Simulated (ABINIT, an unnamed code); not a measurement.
# CsCaF3 (Pm-3m): Bethe-Salpeter spectra with ABINIT, part 3 of 3

Aim: the absorption spectrum of CsCaF3 (Pm-3m) with electron-hole interaction, and what each part of the kernel does.

ABINIT 10.8.3 and the unnamed code; LDA and many-body steps on it, plane waves. Known limits of the many-body steps: not at the basis limit; no spin-orbit coupling; coarse k mesh; bindings not settled in the k mesh.

So far. Step 12 (Empty states on the mesh, 4×4×4 mesh, 37 bands): On this mesh the gap is 7.004 eV.

## (13) Denser, shifted k mesh (4×4×4)

This step: Bethe-Salpeter equation on LDA with a scissors shift, plane waves, norm-conserving pseudopotentials.

run.abi reads:

```
acell 3*1.0 Angstrom
rprim 
  4.520531030000 0.000000000000 0.000000000000
  0.000000000000 4.520531030000 0.000000000000
  0.000000000000 0.000000000000 4.520531030000
ntypat 3
znucl 55 20 9
natom 5
typat 1 2 3 3 3
xred 
  0.000000000000 0.000000000000 0.000000000000
  0.500000000000 0.500000000000 0.500000000000
  0.000000000000 0.500000000000 0.500000000000
  0.500000000000 0.000000000000 0.500000000000
  0.500000000000 0.500000000000 0.000000000000
pp_dirpath "pseudos"
pseudos "Cs.upf, Ca.upf, F.upf"
ecut 36
ngkpt 4 4 4
nshiftk 1
shiftk 0.11 0.21 0.31
kptopt 3
chksymbreak 0
istwfk *1
occopt 1
irdwfk 1
optdriver 99
bs_calctype 1
mbpt_sciss 3.701 eV
bs_loband 11
nband 30
bs_exchange_term 1
bs_coulomb_term 21
bs_coupling 0
bs_algorithm 2
bs_freq_mesh 0 17 0.1 eV
zcut 0.15 eV
ecuteps 3
ecutwfn 18
inclvkb 2
mdf_epsinf 2.4
irdden 1
bs_haydock_niter 300
bs_haydock_tol -0.02 0
indata_prefix "in"
outdata_prefix "out"
tmpdata_prefix "tmp"
```

Started as:

```sh
$ OMP_NUM_THREADS=1 mpirun -n 4 abinit run.abi > log
```

Numbers of over 12 decimals in the logs are rounded to 6 here.

What it wrote:

```text
.Version 10.8.3 of ABINIT. v10.8.2 released Aug 2026.

 Symmetries : space group Pm -3 m (#221); Bravais cP (primitive cubic)
[... echo of the input left out ...]
== DATASET  1 ==================================================================
-   mpi_nproc: 4, omp_nthreads: 1 (-1 if OMP is not activated)

--- !DatasetInfo
iteration_state: {dtset: 1, }
dimensions: {natom: 5, nkpt: 64, mband: 30, nsppol: 1, nspinor: 1, nspden: 1, mpw: 2297, }
cutoff_energies: {ecut:  18.0, pawecutdg:  -1.0, }
[...]
0.1000   1.8688   0.0003   1.6407   0.0001   1.7833   0.0002
   0.2000   1.8690   0.0005   1.6408   0.0002   1.7835   0.0004
[...]
0.8000   1.8741   0.0020   1.6428   0.0008   1.7873   0.0015
   0.9000   1.8755   0.0023   1.6433   0.0009   1.7884   0.0017

== END DATASET(S) ==============================================================
================================================================================

 -outvars: echo values of variables after computation  --------
           etotal      0.0000000000E+00
            nband          30
             nkpt          64
          spgroup         221
 [... the other variables as echoed above ...]

 Calculation completed.
```

Numbers from this step:

```yaml
direct_gap_of_the_transition_levels: 10.73 eV
transitions_in_the_window: 6400
coulomb_term_of_one_mesh_cell: 0.9424 eV
```

The ε₂ has structure finer than the step of the table below, so its rows give means over 0.5 eV, whole bins alone (the curve runs from 0 to 16.9 eV). Peaks (eV: height): BSE 9.50: 6.55, 10.40: 4.15, 12.80: 2.35; no electron-hole interaction 12.80: 4.21, 15.30: 2.35; Kohn-Sham, no shift 9.10: 4.21, 11.60: 2.35, 15.10: 0.949.

Mean over the three Cartesian directions of q; broadening 0.15 eV; transition window only. Limits: finite bands, cutoff and mesh; no spin-orbit coupling; exciton not shown settled in the k mesh. The ε₂ by photon energy; means over each step:

| photon energy (eV) | BSE | no electron-hole interaction | Kohn-Sham, no shift |
| --- | --- | --- | --- |
| 0.5 | 9.4e-4 | 5.0e-4 | 0.00128 |
| 1.0 | 0.0019 | 0.001 | 0.00258 |
| 1.5 | 0.00293 | 0.00150 | 0.00399 |
| 2.0 | 0.00405 | 0.00202 | 0.00552 |
| 2.5 | 0.00529 | 0.00261 | 0.00727 |
| 3.0 | 0.00670 | 0.00323 | 0.00932 |
| 3.5 | 0.00834 | 0.00390 | 0.0118 |
| 4.0 | 0.0103 | 0.00466 | 0.0149 |
| 4.5 | 0.0127 | 0.00552 | 0.0190 |
| 5.0 | 0.0158 | 0.00652 | 0.0247 |
| 5.5 | 0.0199 | 0.00768 | 0.0331 |
| 6.0 | 0.0255 | 0.00907 | 0.0475 |
| 6.5 | 0.0336 | 0.0107 | 0.0836 |
| 7.0 | 0.0460 | 0.0128 | 0.259 |
| 7.5 | 0.0673 | 0.0155 | 0.435 |
| 8.0 | 0.110 | 0.0190 | 0.739 |
| 8.5 | 0.221 | 0.0238 | 1.45 |
| 9.0 | 0.836 | 0.0308 | 3.69 |
| 9.5 | 4.16 | 0.0419 | 3.63 |
| 10.0 | 2.79 | 0.0646 | 2.64 |
| 10.5 | 3.65 | 0.175 | 1.74 |
| 11.0 | 1.83 | 0.358 | 1.43 |
| 11.5 | 0.998 | 0.595 | 2.08 |
| 12.0 | 1.22 | 1.06 | 2.12 |
| 12.5 | 1.84 | 2.78 | 2.04 |
| 13.0 | 1.75 | 3.93 | 1.97 |
| 13.5 | 0.902 | 3.07 | 0.918 |
| 14.0 | 0.999 | 2.04 | 0.443 |
| 14.5 | 1.02 | 1.49 | 0.458 |
| 15.0 | 1.04 | 1.72 | 0.804 |
| 15.5 | 0.942 | 2.22 | 0.694 |
| 16.0 | 0.570 | 2.03 | 0.520 |
| 16.5 | 0.354 | 2.11 | 0.176 |

## (14) Window without empty bands

run.abi: that of step 13 with these lines changed.

```diff
@@ -18,6 +18,6 @@
 ecut 36
-ngkpt 4 4 4
+ngkpt 2 2 2
 nshiftk 1
-shiftk 0.11 0.21 0.31
-kptopt 3
+shiftk 0 0 0
+kptopt 1
 chksymbreak 0
@@ -29,17 +29,14 @@
 mbpt_sciss 3.701 eV
-bs_loband 11
-nband 30
+bs_loband 12
+nband 20
 bs_exchange_term 1
-bs_coulomb_term 21
+bs_coulomb_term 11
 bs_coupling 0
-bs_algorithm 2
-bs_freq_mesh 0 17 0.1 eV
+bs_algorithm 1
+bs_freq_mesh 0 14 0.1 eV
 zcut 0.15 eV
-ecuteps 3
+ecuteps 3.6
 ecutwfn 18
 inclvkb 2
-mdf_epsinf 2.4
-irdden 1
-bs_haydock_niter 300
-bs_haydock_tol -0.02 0
+irdscr 1
 indata_prefix "in"
```

What it wrote:

```text
.Version 10.8.3 of ABINIT. v10.8.2 released Aug 2026.

 Symmetries : space group Pm -3 m (#221); Bravais cP (primitive cubic)
================================================================================
 Values of the parameters that define the memory need of the present run
     intxc =       0    ionmov =       0      iscf =       7    lmnmax =       8
     lnmax =       8     mgfft =      36  mpssoang =       4    mqgrid =    3001
     natom =       5  nloc_mem =       1    nspden =       1   nspinor =       1
    nsppol =       1      nsym =      48    n1xccc =    2501    ntypat =       3
    occopt =       1   xclevel =       1
-    mband =          20        mffmem =           1         mkmem =           1
       mpw =        2301          nfft =       46656          nkpt =           4
================================================================================
  Rough estimation (10% accuracy) of disk space for files :
================================================================================

--------------------------------------------------------------------------------
------------- Echo of variables that govern the present computation ------------
--------------------------------------------------------------------------------
 -outvars: echo values of preprocessed input variables --------
            acell      1.8897261259E+00  1.8897261259E+00  1.8897261259E+00 Bohr

     bs_algorithm           1
     bs_freq_mesh      0.00000000E+00  5.14490510E-01  3.67493222E-03 Hartree
        bs_loband          12
      chksymbreak           0
             ecut      1.80000000E+01 Hartree
          ecuteps      3.60000000E+00 Hartree
          ecutwfn      1.80000000E+01 Hartree
-          fftalg         312
           irdscr           1
[...]
- 20.00000  10.00000  180309                  znucl, zion, pspdat
12 -1012 2 -1 1724                            pspcod,pspxc,lmax,lloc,mmax
     nproj     2     2     2     0
  pspatm : epsatm=   12.51424511
         --- l  ekb(1:nproj) -->
[...]
pspatm: atomic psp has been read  and splines computed

- F Generated using ONCVPSP code by D. R. Hamann
-  9.00000   7.00000  201202                  znucl, zion, pspdat
12 -1012 2 -1 824                             pspcod,pspxc,lmax,lloc,mmax
     nproj     2     2     1     0
  pspatm : epsatm=    4.94580260
         --- l  ekb(1:nproj) -->
             0    6.487052    1.061847
             1   -4.029087   -1.312559
             2   -2.364936
 pspatm: atomic psp has been read  and splines computed

   1.96155627E+03                                ecore*ucvol(ha*bohr**3)
--------------------------------------------------------------------------------

 ==== K-mesh for the wavefunctions ====
 Number of points in the irreducible wedge :     4
 Reduced coordinates and weights :

     1)     0.00000000E+00  0.00000000E+00  0.00000000E+00       0.12500
     2)     5.00000000E-01  0.00000000E+00  0.00000000E+00       0.37500
     3)     5.00000000E-01  5.00000000E-01  0.00000000E+00       0.37500
[...]
Together with 48 symmetry operations and time-reversal symmetry
 yields     8 points in the full Brillouin Zone.

 ==== Q-mesh for the screening function ====
 Number of points in the irreducible wedge :     4
 Reduced coordinates and weights :

[...]
3)     5.00000000E-01  5.00000000E-01  0.00000000E+00       0.37500
     4)     5.00000000E-01  5.00000000E-01  5.00000000E-01       0.12500

 Together with 48 symmetry operations and time-reversal symmetry
 yields     8 points in the full Brillouin Zone.

--- !ERROR
message: |
    BSp%nbnds cannot be smaller than homo
    while BSp%nbnds = 20 and Dtset%nelect =    40.00

--- !ERROR
message: |
    BSp%nbnds cannot be smaller than homo
    while BSp%nbnds = 20 and Dtset%nelect =    40.00

--- from the log ---
BSp%nbnds cannot be smaller than homo
    while BSp%nbnds = 20 and Dtset%nelect =    40.00
```

The run stopped with an error.

The program's words: BSp%nbnds cannot be smaller than homo while BSp%nbnds = 20 and Dtset%nelect =    40.00

The fault put into this input: window without empty bands.

## (15) The runs together

| run | mesh | transitions | broadening (eV) | direct gap (eV) | lowest state (eV) | binding (eV) | mesh cell's term (eV) | tallest peak (eV) | height |
| --- | --- | --- | --- | --- | --- | --- | --- | --- | --- |
| excitons | 2×2×2 | 960 | 0.15 | 10.565 | 8.696 | 1.869 | 1.910 | 10.10 | 7.10 |
| triplet (no exchange term) | 2×2×2 | 432 | 0.15 | 10.565 | 8.686 | 1.879 | 1.910 | - | - |
| beyond Tamm-Dancoff | 2×2×2 | 432 | 0.15 | 10.565 | 8.740 | 1.825 | 1.910 | 10.20 | 6.13 |
| model screening | 2×2×2 | 960 | 0.15 | 10.565 | - | - | 1.885 | 10.20 | 7.92 |
| denser, shifted k mesh (4×4×4) | 4×4×4 | 6400 | 0.15 | 10.733 | - | - | 0.942 | 9.50 | 6.55 |
| denser, shifted k mesh (4×4×4) | 4×4×4 | 6400 | 0.15 | 10.733 | - | - | 0.942 | 9.50 | 6.55 |

## (16) Summary of results

| Quantity | Value |
| --- | --- |
| excitons | lowest state 8.696 eV (not settled in the k mesh) |
| triplet (no exchange term) | lowest state 8.686 eV (not settled in the k mesh) |
| beyond Tamm-Dancoff | lowest state 8.740 eV (not settled in the k mesh) |
| model screening | tallest peak 10.2 eV |
| denser, shifted k mesh (4×4×4) | tallest peak 9.5 eV |
| denser, shifted k mesh (4×4×4) | tallest peak 9.5 eV |

**Reading.** On the 2×2×2 mesh the lowest exciton lies at 8.696 eV, 1.869 eV below the direct gap; one cell of the mesh carries a screened Coulomb term of 1.91 eV, so this binding is not shown settled. Triplet (no exchange term), against «excitons (2×2×2)»: the lowest state moves by −0.011 eV (keys changed: bs_loband, nband, bs_exchange_term and bs_freq_mesh). Triplets are dark. Beyond Tamm-Dancoff, against «excitons (2×2×2)»: the lowest state moves by +0.044 eV (keys changed: bs_loband, nband, bs_coupling and bs_freq_mesh). Model screening, against «excitons (2×2×2)»: the tallest peak goes from 10.10 eV to 10.20 eV (keys changed: bs_coulomb_term, bs_algorithm, irdscr, mdf_epsinf, irdden, bs_haydock_niter and bs_haydock_tol). Denser, shifted k mesh (4×4×4), against «model screening (2×2×2)»: the tallest peak goes from 10.20 eV to 9.50 eV (keys changed: ngkpt, shiftk, kptopt, bs_loband, ecuteps and the band window). Denser, shifted k mesh (4×4×4), against «denser, shifted k mesh (4×4×4)»: the tallest peak stays. For «beyond Tamm-Dancoff» the program prints the energy to 0.01 eV alone, so further digits and smaller shifts mean nothing. A rigid shift treats all transitions alike. In the G0W0 table the openings from the upper filled bands to the empty bands at the same k run from +3.68 to +3.82 eV (median +3.77), where the shift is +3.70 eV, so peaks stand off by such differences. Lines within a few meV of each other can be one level split by numerical noise, or distinct levels. Screening is static and electronic alone, and only transitions inside the band window count. The 2×2×2 mesh is coarse for this cell, which bears on the long-range parts of exchange and screening. The many-body steps are scalar-relativistic: spin-orbit coupling is not in them.

[Paths, hosts, dates, memory and timing lines, banners, echoed tables and standing remarks are left out of the program output.]

[Logs are printed without paths, hosts, clocks, repeated set-up lines and the standing remarks that a program may print on its own settings, such as how far it seeks lower states.]

[Runs of the session that timed out or met a known fault of the program may be left out.]

[Hosts, paths, dates, database ids (printed as entryN), source tags and the programs' standing remarks are cut or masked in the printed files.]

[G0W0 gaps are taken among the corrected bands and points alone; a level outside them can change the order at an edge.]

[Where the unnamed code stands beside ABINIT at settings called matched, ABINIT's density can come from a denser mesh and the files from another edition; pairs whose starting gaps differed by over 0.03 eV were left out, so agreement reads better than it is.]
